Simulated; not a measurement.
**SrO: convergence and level of theory in optics**

Aim: to see which settings the spectrum of SrO depends on, and what each costs. The cell comes from an older database entry, whose edges can differ from later determinations, mostly by under a per cent.

Program: an electronic-structure code. Level of theory: DFT, PBE, plane-wave PAW, default files, scalar-relativistic, independent-particle optical response without local fields. Results are calculated unless marked as measured.

Most raw output is cut from this account.

The database entry behind the starting cell differs from later determinations by our own check (about 0.5 % short), so it need not match the best structure at ambient conditions.

In doubt: masses and optical values from hybrid runs of this build are listed as unsure, which bears on optical spectra.

### Step 1. The structure

The structure is cubic, space group Fm-3m (No. 225). Conventional cell: a = 5.133 Å, b = 5.133 Å, c = 5.133 Å, α = 90.00°, β = 90.00°, γ = 90.00°. Sr has 6 O at 2.57 Å nearest. Nearest to O lie 6 Sr at 2.57 Å. Farther neighbours and most contacts between anions are not listed.

### Step 2. Spectrum

The spectrum is a sum over vertical transitions between filled and empty bands at the fixed density, so many empty bands are needed.

File input.yaml:

```yaml
crystal:
  lattice:
    - [0.0, 2.5663, 2.5663]
    - [2.5663, 0.0, 2.5663]
    - [2.5663, 2.5663, 0.0]
  atoms:
    - { symbol: Sr, position: [0.5, 0.5, 0.5] }
    - { symbol: O, position: [0.0, 0.0, 0.0] }
kpoints:
  mp_grid: { grid: [8, 8, 8] }
scf:
  occupations: { method: fixed }
hamiltonian:
  xc: pbe
  pseudopotentials: { kind: paw }
output:
  optics:
    e_range: [0, 20]
    de: 0.05
    sigma: 0.1
    nscf_kmesh: { grid: [10, 10, 10] }
    bands: { spectra_wanted_up_to: 20 }
```

On the command line:

```bash
$ dft run input.yaml --threads 4 --pin off --max-ram 8192MiB --backend cpu --events-out ev --progress --plain --runs-dir out
```

The job ended after 3.1 s (4 threads of Intel Xeon Platinum 8488C (Sapphire Rapids), shared host; peak memory 0.62 GiB; 11 s of CPU time).

Read-outs, printed or worked out from the files:

| Property | Result |
| --- | --- |
| electronic dielectric constant ε∞, mean over x, y and z (by symmetry where fewer were run) | 3.946 |
| absorption onset, first axis (α over 10⁴ cm⁻¹, or the direct gap if that lies higher) | 3.384 eV |
| main peak of Im epsilon, first axis | 9.348 eV |
| centre of weight of the strongest loss peak in the window | 12.25 eV |
| photocurrent from vertical transitions in a film 500 nm thick on a perfect mirror (two passes), AM1.5G, no front reflection, all carriers collected | 0.6207 mA/cm² |
| least direct gap on the mesh | 3.384 eV |
| bands summed | 27 |
| spectra valid up to | 29.71 eV |
| program's estimate of the k-sum error in Im epsilon | 0.08 % |
| electrons in the f-sum | 12.23 |

The Im ε, any direction has structure finer than the step of the table below, so its rows give means over 1 eV, whole bins alone (the curve runs from 0 to 20 eV). Peaks (eV: height): 7.5: 3.98, 9.3: 6.32, 13.4: 2.28, 19.1: 1.91.

The Im ε, any direction by photon energy; means over each step:

```
photon energy (eV)  Im ε, any direction
                 2                    0
                 3               0.0594
                 4                 1.29
                 5                 2.17
                 6                 2.73
                 7                 3.30
                 8                 3.65
                 9                 4.09
                10                 3.99
                11                 2.47
                12                 1.18
                13                0.932
                14                 1.45
                15                0.791
                16                0.381
                17                0.901
                18                 1.34
                19                 1.82
```

### Step 3. Base functional on a coarse mesh, 8×8×8

A hybrid is affordable only on a coarse mesh and without interpolation, so the base functional is run as a yardstick in that way too.

input.yaml, the sections that differ from step 2:

```yaml
kpoints:
  mp_grid: { grid: [6, 6, 6] }
scf:
  occupations: { method: fixed }
  n_extra_bands: 12
output:
  optics:
    e_range: [0, 12]
    de: 0.05
    sigma: 0.2
    nscf_kmesh: { grid: [8, 8, 8] }
    kdotp_interpolation: "off"
    bands: scf
# crystal, hamiltonian: as in step 2
```

Run time: 0.86 s. Hardware: 4 threads; peak memory 0.32 GiB; 2.3 s of CPU time.

Read-outs, printed or worked out from the files:

* electronic dielectric constant ε∞, mean over x, y and z (by symmetry where fewer were run): 3.872
* bands summed: 20
* spectra valid up to: 21.35 eV
* electrons in the f-sum: 11.33

The sum runs over mesh points 0.27 Å⁻¹ apart with no interpolation, so peaks are partly noise of the mesh and static values carry its error.

The runs together. Table of Im ε by photon energy; read off at these points:

```
photon energy (eV)  base run  base functional on a coarse mesh, 8×8×8
               2.0         0                                        0
               3.0         0                                  0.00899
               4.0      1.23                                     1.72
               5.0      2.17                                     2.37
               6.0      2.85                                     2.60
               7.0      3.19                                     3.25
               7.3      3.63                                     4.82
               7.4      3.92                                     4.44
               8.0      3.96                                     2.88
               9.0      3.20                                     2.92
               9.4      6.26                                     7.35
              10.0      3.56                                     3.10
              11.0      2.51                                     2.47
              12.0      1.20                                    0.986
              13.0     0.415                                        -
              13.4      2.28                                        -
              14.0      1.26                                        -
              15.0     0.730                                        -
              16.0     0.360                                        -
              17.0      1.20                                        -
              18.0      1.36                                        -
              19.0      1.90                                        -
              20.0      1.60                                        -
```

ε∞ goes from 3.95 to 3.87 and the least direct gap stays at 3.38 eV, in 27 % of the base run's time. The lines are 0.2 eV wide here and 0.1 eV there, which moves peaks by itself. This run lacks the estimate for the higher bands; the summed bands alone gave 3.91 in the other.

### Step 4. Hybrid HSE06

With a share of exact exchange the empty bands move up; the electron-hole attraction is still left out at this level.

This step: DFT, HSE06, plane-wave PAW, default files, scalar-relativistic, independent-particle optical response without local fields.

Edit input.yaml of step 3 so:

```diff
@@ -14,3 +14,3 @@
 hamiltonian:
-  xc: pbe
+  xc: hse06
   pseudopotentials: { kind: paw }
@@ -22,3 +22,2 @@
     nscf_kmesh: { grid: [8, 8, 8] }
-    kdotp_interpolation: "off"
     bands: scf
```

The job ended after 3 min (4 threads; peak memory 0.96 GiB).

Numbers from this step:

| Item | Value |
| --- | --- |
| electronic dielectric constant ε∞, mean over x, y and z (by symmetry where fewer were run) | 3.171 |
| least direct gap on the mesh | 4.875 eV |
| spectra valid up to | 19.60 eV |
| electrons in the f-sum | 12.49 |

The sum runs over mesh points 0.27 Å⁻¹ apart with no interpolation, so peaks are partly noise of the mesh and static values carry its error.

The Im ε has structure finer than the step of the table below, so its rows give means over 0.5 eV, whole bins alone (the curve runs from 0 to 12 eV). Peaks (eV: height): yardstick 4.80: 3.15, 5.65: 3.47, 6.20: 4.36, 7.30: 4.82, 8.35: 4.06, 9.40: 7.35, 10.40: 3.99; hybrid HSE06 6.35: 2.67, 7.25: 2.90, 7.80: 3.44, 8.95: 4.05, 10.10: 3.65, 11.20: 6.65.

The runs together. Table of Im ε by photon energy; means over each step:

```
photon energy (eV)  yardstick  hybrid HSE06
               2.5          0             0
               3.0     0.0445             0
               3.5      0.499             0
               4.0       1.39             0
               4.5       1.76        0.0326
               5.0       2.23         0.334
               5.5       2.37          1.03
               6.0       3.09          1.27
               6.5       2.36          1.89
               7.0       3.44          1.62
               7.5       4.04          2.45
               8.0       3.25          2.33
               8.5       3.46          2.32
               9.0       3.40          3.59
               9.5       5.87          2.91
              10.0       3.25          3.13
              10.5       3.65          2.31
              11.0       2.58          4.21
              11.5       1.60          4.06
```

Against “base functional on a coarse mesh, 8×8×8”: ε∞ goes from 3.87 to 3.17 and the least direct gap goes from 3.38 to 4.88 eV, at 207 times that run's time.

### Step 5. Functional LDA

Another local or semilocal functional on the same cell shows how much of the result is the choice of functional.

This step: DFT, LDA, plane-wave PAW, default files, scalar-relativistic, independent-particle optical response without local fields.

File input.yaml:

```yaml
crystal:
  lattice:
    - [0.0, 2.5663, 2.5663]
    - [2.5663, 0.0, 2.5663]
    - [2.5663, 2.5663, 0.0]
  atoms:
    - { symbol: Sr, position: [0.5, 0.5, 0.5] }
    - { symbol: O, position: [0.0, 0.0, 0.0] }
kpoints:
  mp_grid: { grid: [8, 8, 8] }
scf:
  occupations: { method: fixed }
hamiltonian:
  xc: lda
  pseudopotentials: { kind: paw }
output:
  optics:
    e_range: [0, 20]
    de: 0.05
    sigma: 0.1
    nscf_kmesh: { grid: [10, 10, 10] }
    bands: { spectra_wanted_up_to: 20 }
```

The job ended after 3 s (4 threads; peak memory 0.61 GiB).

This step gave:

```
electronic dielectric constant ε∞, mean over x, y and z (by symmetry where fewer were run)                                                          : 4.075
absorption onset, first axis (α over 10⁴ cm⁻¹, or the direct gap if that lies higher)                                                               : 3.225 eV
main peak of Im epsilon, first axis                                                                                                                 : 9.319 eV
centre of weight of the strongest loss peak in the window                                                                                           : 12.14 eV
photocurrent from vertical transitions in a film 500 nm thick on a perfect mirror (two passes), AM1.5G, no front reflection, all carriers collected : 0.9798 mA/cm²
least direct gap on the mesh                                                                                                                        : 3.225 eV
bands summed                                                                                                                                        : 27
spectra valid up to                                                                                                                                 : 29.50 eV
program's estimate of the k-sum error in Im epsilon                                                                                                 : 0.07 %
electrons in the f-sum                                                                                                                              : 12.23
```

The Im ε has structure finer than the step of the table below, so its rows give means over 0.5 eV, whole bins alone (the curve runs from 0 to 20 eV). Peaks (eV: height): base run 7.45: 3.98, 9.35: 6.32, 13.40: 2.28, 19.10: 1.91; functional LDA 7.35: 4.06, 9.30: 6.32, 13.15: 2.34, 18.60: 2.05.

The runs together. Im ε against photon energy; means over each step:

```
photon energy (eV)  base run  functional LDA
               2.5         0               0
               3.0    5.6e-4          0.0374
               3.5     0.545           0.900
               4.0      1.28            1.59
               4.5      1.86            2.07
               5.0      2.17            2.35
               5.5      2.44            2.63
               6.0      2.79            2.93
               6.5      2.89            3.04
               7.0      3.21            3.45
               7.5      3.83            3.90
               8.0      3.82            3.74
               8.5      2.95            2.71
               9.0      3.70            3.74
               9.5      5.52            5.46
              10.0      3.68            3.63
              10.5      3.35            3.28
              11.0      2.46            2.46
              11.5      1.77            1.85
              12.0      1.19            1.23
              12.5     0.675           0.724
              13.0     0.539            1.47
              13.5      1.89            1.69
              14.0      1.37            1.39
              14.5      1.26            1.11
              15.0     0.752           0.617
              15.5     0.451           0.395
              16.0     0.364           0.346
              16.5     0.507           0.753
              17.0      1.09            1.01
              17.5     0.946            1.39
              18.0      1.37            1.54
              18.5      1.63            1.91
              19.0      1.87            1.78
              19.5      1.71            1.61
```

ε∞ goes from 3.95 to 4.08, the least direct gap goes from 3.38 to 3.23 eV, the onset goes from 3.38 to 3.23 eV and the main peak goes from 9.35 to 9.32 eV, at about the same cost.

### Step 6. Functional r2SCAN

The geometry of step 2 again, with the functional and the cutoff changed.

One rung up from the GGA: a meta-GGA.

This step: DFT, r2SCAN, plane-wave PAW, default files, scalar-relativistic, independent-particle optical response without local fields.

Edit input.yaml of step 5 so:

```diff
@@ -13,3 +13,3 @@
 hamiltonian:
-  xc: lda
+  xc: r2scan
   pseudopotentials: { kind: paw }
```

Total energies of two functionals don't compare. The cutoff isn't typed and follows the default for these files.

It took 4.9 s on 4 threads; peak memory 0.69 GiB; 18 s of CPU time.

Read-outs, printed or worked out from the files:

| Item | Value |
| --- | --- |
| electronic dielectric constant ε∞, mean over x, y and z (by symmetry where fewer were run) | 3.586 |
| absorption onset, first axis (α over 10⁴ cm⁻¹, or the direct gap if that lies higher) | 3.862 eV |
| main peak of Im epsilon, first axis | 10.06 eV |
| centre of weight of the strongest loss peak in the window | 12.99 eV |
| least direct gap on the mesh | 3.862 eV |
| spectra valid up to | 31.02 eV |
| program's estimate of the k-sum error in Im epsilon | 0.08 % |
| electrons in the f-sum | 12.76 |

(Continued in part 2 of 2.)

[Logs are printed without paths, hosts, clocks, repeated set-up lines and the standing remarks that a program may print on its own settings, such as how far it seeks lower states.]

[Hosts, paths, dates, database ids (printed as entryN), source tags and the programs' standing remarks are cut or masked in the printed files.]
